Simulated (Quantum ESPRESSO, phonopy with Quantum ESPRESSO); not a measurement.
# KF (Carobbiite): linear response and finite displacements, part 3 of 4

Aim: phonons of KF (Carobbiite) by perturbation theory and by displaced supercells.

Quantum ESPRESSO 7.5; DFT PBE, scalar-relativistic, plane waves, GBRV ultrasoft pseudopotentials.

So far, highest frequency (cm⁻¹): step 7 (interpolated phonon bands) 305. The relaxed cell has a = 5.398 Å (conventional setting).

### 8. Density of states

Sums over the zone need many more wavevectors than were solved, so the interpolation is sampled on a dense mesh.

Contents of matdyn.in:

```
 &input
    asr='crystal',
    flfrc='x.fc',
    dos=.true.,
    fldos='x.dos',
    nk1=14,
    nk2=14,
    nk3=14,
    deltaE=1.0,
 /
```

Run with:

```
$ matdyn.x -in matdyn.in > matdyn.out
```

Numbers of over 12 decimals in the logs are rounded to 6 here.

Output:

```text
[banner, memory and clock lines left out]
Program MATDYN v.7.5

 mass for atomic type   1 not given; uses mass from file x.fc
 mass for atomic type   2 not given; uses mass from file x.fc
 Norm of the difference between old and new effective charges:    9.228e-17

 Norm of the difference between old and new force-constants:   1.25966e-05
```

Wall time 2.2 s (1 thread of Arm Neoverse V2, shared host).

Numbers from this step:

| Property | Result |
| --- | --- |
| share of modes beyond 3i cm⁻¹ on the dense interpolated mesh | 0 |
| zero-point energy per atom | 28.81 meV |
| heat capacity at 300 K | 23.73 J/(mol atoms K) |
| vibrational entropy at 300 K | 34.44 J/(mol atoms K) |

The phonon density of states has structure finer than the step of the table below, so its rows give means over 10 cm⁻¹, whole bins alone (the curve runs from 0 to 304 cm⁻¹). Peaks (cm⁻¹: height): total 106.0: 0.0787, 160.0: 0.0739, 170.0: 0.0959, 180.0: 0.0858, 198.0: 0.0208; F 160.0: 0.0489, 170.0: 0.0630, 180.0: 0.0561, 198.0: 0.0197; K 106.0: 0.0709, 154.0: 0.0331, 170.0: 0.0329, 180.0: 0.0297.

Tetrahedra. The phonon density of states by wavenumber; means over each step; values in 1/cm⁻¹/cell:

| wavenumber (cm⁻¹) | total | F | K |
| --- | --- | --- | --- |
| 10 | 4.7e-5 | 1.5e-5 | 3.3e-5 |
| 20 | 2.2e-4 | 7.4e-5 | 1.5e-4 |
| 30 | 9.5e-4 | 3.0e-4 | 6.5e-4 |
| 40 | 0.00208 | 6.4e-4 | 0.00145 |
| 50 | 0.00357 | 0.00105 | 0.00252 |
| 60 | 0.00585 | 0.00163 | 0.00421 |
| 70 | 0.00937 | 0.00245 | 0.00692 |
| 80 | 0.0153 | 0.00369 | 0.0116 |
| 90 | 0.0298 | 0.00660 | 0.0231 |
| 100 | 0.0519 | 0.00831 | 0.0436 |
| 110 | 0.0470 | 0.00532 | 0.0417 |
| 120 | 0.0271 | 0.00363 | 0.0235 |
| 130 | 0.0195 | 0.00309 | 0.0164 |
| 140 | 0.00975 | 0.00222 | 0.00753 |
| 150 | 0.0372 | 0.0144 | 0.0228 |
| 160 | 0.0655 | 0.0392 | 0.0263 |
| 170 | 0.0752 | 0.0503 | 0.0249 |
| 180 | 0.0739 | 0.0503 | 0.0236 |
| 190 | 0.0272 | 0.0214 | 0.00575 |
| 200 | 0.0157 | 0.0149 | 8.2e-4 |
| 210 | 0.0123 | 0.0117 | 6.1e-4 |
| 220 | 0.0116 | 0.0108 | 8.2e-4 |
| 230 | 0.0115 | 0.0104 | 0.00110 |
| 240 | 0.0116 | 0.0102 | 0.00142 |
| 250 | 0.0108 | 0.00912 | 0.00169 |
| 260 | 0.00805 | 0.00632 | 0.00173 |
| 270 | 0.00641 | 0.00478 | 0.00162 |
| 280 | 0.00505 | 0.00363 | 0.00142 |
| 290 | 0.00365 | 0.00255 | 0.00110 |

Harmonic thermodynamic functions per atom, summed over the density of states scaled to three modes an atom; melting is ignored. Thermodynamic functions:

| T (K) | F_vib (meV/atom) | S (J/mol-atom/K) | C_V (J/mol-atom/K) |
| --- | --- | --- | --- |
| 0 | 28.81 | 0 | 0 |
| 50 | 28.42 | 2.912 | 7.213 |
| 100 | 24.79 | 11.25 | 16.69 |
| 200 | 5.48 | 25.07 | 22.34 |
| 300 | -25.63 | 34.44 | 23.73 |
| 400 | -65.07 | 41.35 | 24.25 |
| 500 | -110.8 | 46.79 | 24.49 |
| 600 | -161.7 | 51.27 | 24.63 |
| 700 | -216.9 | 55.07 | 24.71 |
| 800 | -275.7 | 58.37 | 24.77 |
| 900 | -337.7 | 61.29 | 24.8 |
| 1000 | -402.6 | 63.91 | 24.83 |

At 300 K the heat capacity has reached 95 % of the Dulong-Petit value.

### 9. Zone-centre analysis

A rigid shift of the crystal must cost nothing, but grids and finite bases break this; the acoustic sum rule is imposed before the matrix is diagonalised again. With Born charges the intensities follow, and the static dielectric tensor.

Contents of dynmat.in:

```
 &input
    fildyn='x.dyn1',
    asr='simple',
    fileig='dynmat.eig',
    lperm=.true.,
 /
```

Run with:

```
$ dynmat.x -in dynmat.in > dynmat.out
```

Output:

```text
[banner, memory and clock lines left out]
Program DYNMAT v.7.5

     Reading Dynamical Matrix from file x.dyn1
     ...Force constants read
     ...epsilon and Z* read
     A direction for q was not specified:TO-LO splitting will be absent

     Polarizability (A^3 units)
     multiply by 0.757617 for Clausius-Mossotti correction
         3.003619   -0.000000   -0.000000
        -0.000000    3.003619    0.000000
        -0.000000    0.000000    3.003619

     IR activities are in (D/A)^2/amu units

# mode   [cm-1]    [THz]      IR
    1      0.00    0.0000    0.0000
    2      0.00    0.0000    0.0000
    3      0.00    0.0000    0.0000
    4    170.44    5.1095    2.3032
    5    170.44    5.1095    2.3032
    6    170.44    5.1095    2.3032

Electronic dielectric permittivity tensor (relative, adimensional)
         1.959785   -0.000000   -0.000000
        -0.000000    1.959785    0.000000
        -0.000000    0.000000    1.959785

 ... with zone-center polar mode contributions
         6.259908    0.000000    0.000000
         0.000000    6.259908    0.000000
         0.000000    0.000000    6.259908
```

Elapsed: 0.47 s, on 1 thread.

Numbers from this step:

| Item | Value |
| --- | --- |
| mean static dielectric constant | 6.260 |

Unit eigenvectors of the mass-weighted matrix after the sum rule; no LO-TO term. The modes at Γ (shares of kinetic energy by element, %):

| mode | frequency (cm⁻¹) | symmetry | K % | F % |
| --- | --- | --- | --- | --- |
| 1 | 0.0 | acoustic | 67 | 33 |
| 2 | 0.0 | acoustic | 67 | 33 |
| 3 | 0.0 | acoustic | 67 | 33 |
| 4 | 170.4 | T1u | 33 | 67 |
| 5 | 170.4 | T1u | 33 | 67 |
| 6 | 170.4 | T1u | 33 | 67 |

Displacements in mode 4 (170.4 cm⁻¹), the largest set to 1:
```
K1  -0.49  0.00  0.00
F2   1.00  0.00  0.00
```

Degenerate modes summed, no LO-TO term. Lines of the infrared spectrum (strongest = 100):

| position (cm⁻¹) | lines merged | label | IR intensity, relative |
| --- | --- | --- | --- |
| 170 | 3 | T1u | 100 |

Static dielectric tensor (ions relaxed, fixed cell):

```
6.26 0.00 0.00
0.00 6.26 0.00
0.00 0.00 6.26
```

The rule moves no optical mode by more than 0.1 cm⁻¹.

### 10. Sum rules set otherwise: a sum rule for molecules or wires on a crystal

This rule also removes rotations, which suits molecules and not a crystal; it is tried to see the harm.

Contents of dynmat.in:

```
 &input
    fildyn='x.dyn1',
    asr='zero-dim',
    fileig='dynmat.eig',
    lperm=.true.,
 /
```

Run with:

```
$ dynmat.x -in dynmat.in > dynmat.out
```

Output:

```text
[banner, memory and clock lines left out]
Program DYNMAT v.7.5

     Reading Dynamical Matrix from file x.dyn1
     ...Force constants read
     ...epsilon and Z* read
     Acoustic Sum Rule: || Z*(ASR) - Z*(orig)|| =    2.259558E+00
     Acoustic Sum Rule: ||dyn(ASR) - dyn(orig)||=    7.947990E-02
     A direction for q was not specified:TO-LO splitting will be absent

     Polarizability (A^3 units)
     multiply by 0.757617 for Clausius-Mossotti correction
         3.003619   -0.000000   -0.000000
        -0.000000    3.003619    0.000000
        -0.000000    0.000000    3.003619

     IR activities are in (D/A)^2/amu units

# mode   [cm-1]    [THz]      IR
    1     -0.00   -0.0000    0.0000
    2     -0.00   -0.0000    0.0000
    3      0.00    0.0000    0.0000
    4      0.00    0.0000    0.0000
    5      0.00    0.0000    0.0000
    6    170.41    5.1086    2.3032

Electronic dielectric permittivity tensor (relative, adimensional)
         1.959785   -0.000000   -0.000000
        -0.000000    1.959785    0.000000
        -0.000000    0.000000    1.959785

 ... with zone-center polar mode contributions
         3.393669   -1.433884   -1.433884
        -1.433884    3.393669    1.433884
        -1.433884    1.433884    3.393669
```

The job ended after 0.47 s (1 thread).

The run ended normally, but on settings that are not sound.

The fault: a sum rule for molecules or wires on a crystal; 2 optical modes are projected out to zero frequency, as if they were rotations, and the static dielectric tensor is spoilt.

For a crystal the rule has to be 'simple' or 'crystal'.

Zone-centre frequencies as printed; negative means imaginary. Modes:

| mode | frequency (cm⁻¹) |
| --- | --- |
| 1 | 0 |
| 2 | 0 |
| 3 | 0 |
| 4 | 0 |
| 5 | 0 |
| 6 | 170.4 |

### 11. Sum rules set otherwise (asr crystal)

The rule can be imposed in more than one way; the choices should agree where the raw error is small.

Contents of dynmat.in:

```
 &input
    fildyn='x.dyn1',
    asr='crystal',
    fileig='dynmat.eig',
    lperm=.true.,
 /
```

Run with:

```
$ dynmat.x -in dynmat.in > dynmat.out
```

Output:

```text
[banners, grids, parts of the stress and lines that vanish by symmetry left out]
[banner, memory and clock lines left out]
Program DYNMAT v.7.5

     Reading Dynamical Matrix from file x.dyn1
     ...Force constants read
     ...epsilon and Z* read
     Acoustic Sum Rule: || Z*(ASR) - Z*(orig)|| =    5.324806E-03
     Acoustic Sum Rule: ||dyn(ASR) - dyn(orig)||=    3.562850E-05
     A direction for q was not specified:TO-LO splitting will be absent

     Polarizability (A^3 units)
     multiply by 0.757617 for Clausius-Mossotti correction
         3.003619   -0.000000   -0.000000
        -0.000000    3.003619    0.000000
[...]
IR activities are in (D/A)^2/amu units

# mode   [cm-1]    [THz]      IR
    1      0.00    0.0000    0.0000
    2      0.00    0.0000    0.0000
    3      0.00    0.0000    0.0000
    4    170.41    5.1086    2.3032
    5    170.41    5.1086    2.3032
    6    170.41    5.1086    2.3032

Electronic dielectric permittivity tensor (relative, adimensional)
[...]
... with zone-center polar mode contributions
[...]
-0.000000    6.261437    0.000000
         0.000000    0.000000    6.261437
```

It took 0.47 s on 1 thread.

Read from the output:

```yaml
mean_static_dielectric_constant: 6.261
```

Zone-centre frequencies as printed; negative means imaginary. Modes:

| mode | frequency (cm⁻¹) |
| --- | --- |
| 1 | 0 |
| 2 | 0 |
| 3 | 0 |
| 4 | 170.4 |
| 5 | 170.4 |
| 6 | 170.4 |

Against the first rule no mode moves by more than 0.1 cm⁻¹.

### 12. The LO-TO splitting (1 0 0)

A longitudinal polar mode sets up a macroscopic field that stiffens it; the term hangs on the direction from which q goes to zero.

Contents of dynmat.in:

```
 &input
    fildyn='x.dyn1',
    asr='simple',
    fileig='dynmat.eig',
    q(1)=1.0,
    q(2)=0.0,
    q(3)=0.0,
 /
```

Run with:

```
$ dynmat.x -in dynmat.in > dynmat.out
```

Output:

```text
[banner, memory and clock lines left out]
Program DYNMAT v.7.5

     Reading Dynamical Matrix from file x.dyn1
     ...Force constants read
     ...epsilon and Z* read

     Polarizability (A^3 units)
     multiply by 0.757617 for Clausius-Mossotti correction
         3.003619   -0.000000   -0.000000
        -0.000000    3.003619    0.000000
        -0.000000    0.000000    3.003619

     IR activities are in (D/A)^2/amu units

# mode   [cm-1]    [THz]      IR
    1     -0.00   -0.0000    0.0000
    2      0.00    0.0000    0.0000
    3      0.00    0.0000    0.0000
    4    170.44    5.1095    2.3032
    5    170.44    5.1095    2.3032
    6    304.61    9.1319    2.3032
```

It took 0.47 s on 1 thread.

Read from the output:

```yaml
highest_mode_moved_by_the_lo_to_term: 304.6 cm⁻¹
```

Zone-centre frequencies as printed; negative means imaginary. Modes:

| mode | frequency (cm⁻¹) |
| --- | --- |
| 1 | 0 |
| 2 | 0 |
| 3 | 0 |
| 4 | 170.4 |
| 5 | 170.4 |
| 6 | 304.6 |

The field moves one mode, from 170 to 305 cm⁻¹; the others stay.

### 13. The dispersion under another sum rule (asr all)

The sum rule corrects the force constants themselves, so it can shift branches at any wavevector, low ones most.

Contents of matdyn.in:

```
 &input
    asr='all',
    flfrc='x.fc',
    flfrq='x.freq',
    flvec='x.modes',
    q_in_band_form=.true.,
    q_in_cryst_coord=.true.,
 /
8
  0.0000000   0.0000000   0.0000000   8  ! GAMMA
  0.0000000   0.5000000   0.5000000   8  ! X
  0.0000000   0.6250000   0.3750000   1  ! U
 -0.3750000   0.3750000  -0.0000000   8  ! K
  0.0000000   0.0000000   0.0000000   8  ! GAMMA
  0.0000000   0.5000000   0.0000000   8  ! L
 -0.2500000   0.5000000   0.2500000   8  ! W
  0.0000000   0.5000000   0.5000000   1  ! X
```

Run with:

```
$ matdyn.x -in matdyn.in > matdyn.out
```

Output:

```text
[banner, memory and clock lines left out]
Program MATDYN v.7.5

 mass for atomic type   1 not given; uses mass from file x.fc
 mass for atomic type   2 not given; uses mass from file x.fc

     WARNING: To use asr = 'all' for infrared-active solids, i.e., solids with nonzero
     Born effective charge, one must set read_lr = .true. in the matdyn.x input. Also,
     the flfrc file must have been constructed with write_lr = .true. in the q2r.x input.
     If the system is infrared inactive and you have nonzero Born effective charge due to
     numerical noise, you can ignore this warning.

 Norm of the difference between old and new effective charges:    9.228e-17

 Huang before:    1   1   1   2,   residual stress:  -0.000000
 Huang before:    1   1   1   3,   residual stress:  -0.000000
 Huang before:    1   1   2   2,   residual stress:  -0.000000
 Huang before:    1   1   2   3,   residual stress:  -0.000000
 Huang before:    1   1   3   3,   residual stress:   0.000000
 Huang before:    1   2   1   3,   residual stress:  -0.000000
 Huang before:    1   2   2   2,   residual stress:   0.000000
 Huang before:    1   2   2   3,   residual stress:  -0.000000
 Huang before:    1   2   3   3,   residual stress:   0.000000
 Huang before:    1   3   2   2,   residual stress:  -0.000000
 Huang before:    1   3   2   3,   residual stress:  -0.000000
 Huang before:    1   3   3   3,   residual stress:  -0.000000
 Huang before:    2   2   2   3,   residual stress:  -0.000000
 Huang before:    2   2   3   3,   residual stress:   0.000000
 Huang before:    2   3   3   3,   residual stress:   0.000000

 Norm of the difference between old and new force-constants:   1.25966e-05

   You are using asr="all", please consider citing C. Lin, S. Ponc\'e and N. Marzari, npj Comput Mater 8, 236 (2022).
```

It took 0.51 s on 1 thread.

At the labelled points the branches move by no more than 0.1 cm⁻¹. The log warns that this rule wants the long-range part of the force constants stored apart (write_lr, read_lr) in a polar crystal, which was not done.

### 14. Forces on displaced supercells

Forces on all atoms of a supercell with one atom moved give a row of the force constants; symmetry keeps the number of cells small.

phonopy's generate_displacements, with the cell and distance of the script printed below, gave the displaced supercells; each was written as a pw.x input.

Contents of disp-001.in:

```
 &control
    calculation='scf',
    prefix='x',
    outdir='./tmp',
    pseudo_dir='./pseudo',
    tprnfor=.true.,
 /
 &system
    ibrav=0,
    nat=16,
    ntyp=2,
    ecutwfc=45.0,
    ecutrho=270.0,
    occupations='fixed',
    nbnd=66,
 /
 &electrons
    conv_thr=1.0d-10,
    mixing_beta=0.7,
    electron_maxstep=100,
 /
ATOMIC_SPECIES
 K      39.0983  K.upf
 F      18.9984  F.upf
CELL_PARAMETERS angstrom
    -5.398173388    0.000000000    5.398173388
     0.000000000    5.398173388    5.398173388
    -5.398173388    5.398173388    0.000000000
ATOMIC_POSITIONS crystal
 K      0.002619800   0.000000000   0.000000000
 K      0.500000000   0.000000000   0.000000000
 K      0.000000000   0.500000000   0.000000000
 K      0.500000000   0.500000000   0.000000000
 K      0.000000000   0.000000000   0.500000000
 K      0.500000000   0.000000000   0.500000000
 K      0.000000000   0.500000000   0.500000000
 K      0.500000000   0.500000000   0.500000000
 F      0.250000000   0.250000000   0.250000000
 F      0.750000000   0.250000000   0.250000000
 F      0.250000000   0.750000000   0.250000000
 F      0.750000000   0.750000000   0.250000000
 F      0.250000000   0.250000000   0.750000000
 F      0.750000000   0.250000000   0.750000000
 F      0.250000000   0.750000000   0.750000000
 F      0.750000000   0.750000000   0.750000000
K_POINTS automatic
 3 3 3 0 0 0
```

Run with:

```
$ OMP_NUM_THREADS=1 pw.x -in disp-001.in > disp-001.out
```

Output:

```text
[banners, grids, parts of the stress and lines that vanish by symmetry left out]
[banner, memory and clock lines left out]
Program PWSCF v.7.5

[...]
kinetic-energy cutoff     =      45.0000  Ry
     charge density cutoff     =     270.0000  Ry
     scf convergence threshold =      1.0E-10
[...]
Exchange-correlation=  SLA  PW   PBX  PBC
                           (   1   4   3   4   0   0   0)
[...]
4 Sym. Ops. (no inversion) found
[...]
number of k points=     8
[...]
c_bands:  1 eigenvalues not converged
[...]
End of self-consistent calculation
[...]
highest occupied, lowest unoccupied level (ev):     1.3023    7.3207
!    total energy              =    -846.78964101 Ry
[...]
convergence has been achieved in  15 iterations
[...]
atom    1 type  1   force =     0.00143739    0.00000000   -0.00143739
     atom    2 type  1   force =    -0.00050361    0.00000000    0.00050361
     atom    3 type  1   force =     0.00006846    0.00032403    0.00017779
     atom    4 type  1   force =    -0.00017779   -0.00032403   -0.00006846
     atom    5 type  1   force =    -0.00017779    0.00032403   -0.00006846
     atom    6 type  1   force =     0.00006846   -0.00032403    0.00017779
     atom    7 type  1   force =     0.00014659    0.00000000   -0.00014659
     atom    8 type  1   force =    -0.00010937   -0.00000000    0.00010937
     atom    9 type  2   force =     0.00004235   -0.00000160   -0.00004235
     atom   10 type  2   force =    -0.00008219   -0.00000071    0.00008219
     atom   11 type  2   force =    -0.00027263   -0.00000000    0.00008165
     atom   12 type  2   force =    -0.00008249   -0.00000000    0.00023588
     atom   13 type  2   force =    -0.00008165   -0.00000000    0.00027263
     atom   14 type  2   force =    -0.00023588   -0.00000000    0.00008249
     atom   15 type  2   force =    -0.00008219    0.00000071    0.00008219
     atom   16 type  2   force =     0.00004235    0.00000160   -0.00004235
     Total force =     0.002365     Total SCF correction =     0.000002

     XML data file, charge density, pseudopotentials, collected wavefunctions
```

Elapsed: 3.9 min, on 1 thread.

Numbers from this step:

```yaml
gap_on_the_k_mesh: 6.018 eV
```

### 15. Displaced cells

disp-002.in, as its differences from disp-001.in of step 14:

```diff
@@ -29,3 +29,3 @@
 ATOMIC_POSITIONS crystal
- K      0.002619800   0.000000000   0.000000000
+ K      0.000000000   0.000000000   0.000000000
  K      0.500000000   0.000000000   0.000000000
@@ -37,3 +37,3 @@
  K      0.500000000   0.500000000   0.500000000
- F      0.250000000   0.250000000   0.250000000
+ F      0.252619800   0.250000000   0.250000000
  F      0.750000000   0.250000000   0.250000000
```

Run with:

```
$ OMP_NUM_THREADS=1 pw.x -in disp-002.in > disp-002.out
```

Output:

```text
[banners, grids, parts of the stress and lines that vanish by symmetry left out]
[banner, memory and clock lines left out]
Program PWSCF v.7.5

[...]
kinetic-energy cutoff     =      45.0000  Ry
     charge density cutoff     =     270.0000  Ry
     scf convergence threshold =      1.0E-10
[...]
Exchange-correlation=  SLA  PW   PBX  PBC
                           (   1   4   3   4   0   0   0)
[...]
4 Sym. Ops. (no inversion) found ( 2 have fractional translation)
[...]
number of k points=     8
[...]
c_bands:  1 eigenvalues not converged
[...]
End of self-consistent calculation
[...]
highest occupied, lowest unoccupied level (ev):     1.3021    7.3206
!    total energy              =    -846.78964586 Ry
[...]
convergence has been achieved in  14 iterations
[...]
atom    1 type  1   force =     0.00004302    0.00000228   -0.00004302
     atom    2 type  1   force =    -0.00008254   -0.00000009    0.00008254
     atom    3 type  1   force =    -0.00023601    0.00000000    0.00008187
     atom    4 type  1   force =    -0.00008298   -0.00000000    0.00027049
     atom    5 type  1   force =    -0.00008187    0.00000000    0.00023601
     atom    6 type  1   force =    -0.00027049    0.00000000    0.00008298
     atom    7 type  1   force =    -0.00008254    0.00000009    0.00008254
     atom    8 type  1   force =     0.00004302   -0.00000228   -0.00004302
     atom    9 type  2   force =     0.00124004    0.00000000   -0.00124004
     atom   10 type  2   force =    -0.00032670   -0.00000000    0.00032670
     atom   11 type  2   force =     0.00003836    0.00023657    0.00009020
     atom   12 type  2   force =    -0.00009020   -0.00023657   -0.00003836
     atom   13 type  2   force =    -0.00009020    0.00023657   -0.00003836
     atom   14 type  2   force =     0.00003836   -0.00023657    0.00009020
     atom   15 type  2   force =     0.00014649    0.00000000   -0.00014649
     atom   16 type  2   force =    -0.00020575   -0.00000000    0.00020575
     Total force =     0.002000     Total SCF correction =     0.000003

     XML data file, charge density, pseudopotentials, collected wavefunctions
```

Elapsed: 3.6 min, on 1 thread.

(Continued in part 4 of 4.)

[Host names and launcher messages were left out of these logs when they were recorded.]

[Logs are printed without paths, hosts, clocks, repeated set-up lines and the standing remarks that a program may print on its own settings, such as how far it seeks lower states.]

[Hosts, paths, dates, database ids (printed as entryN), source tags and the programs' standing remarks are cut or masked in the printed files.]
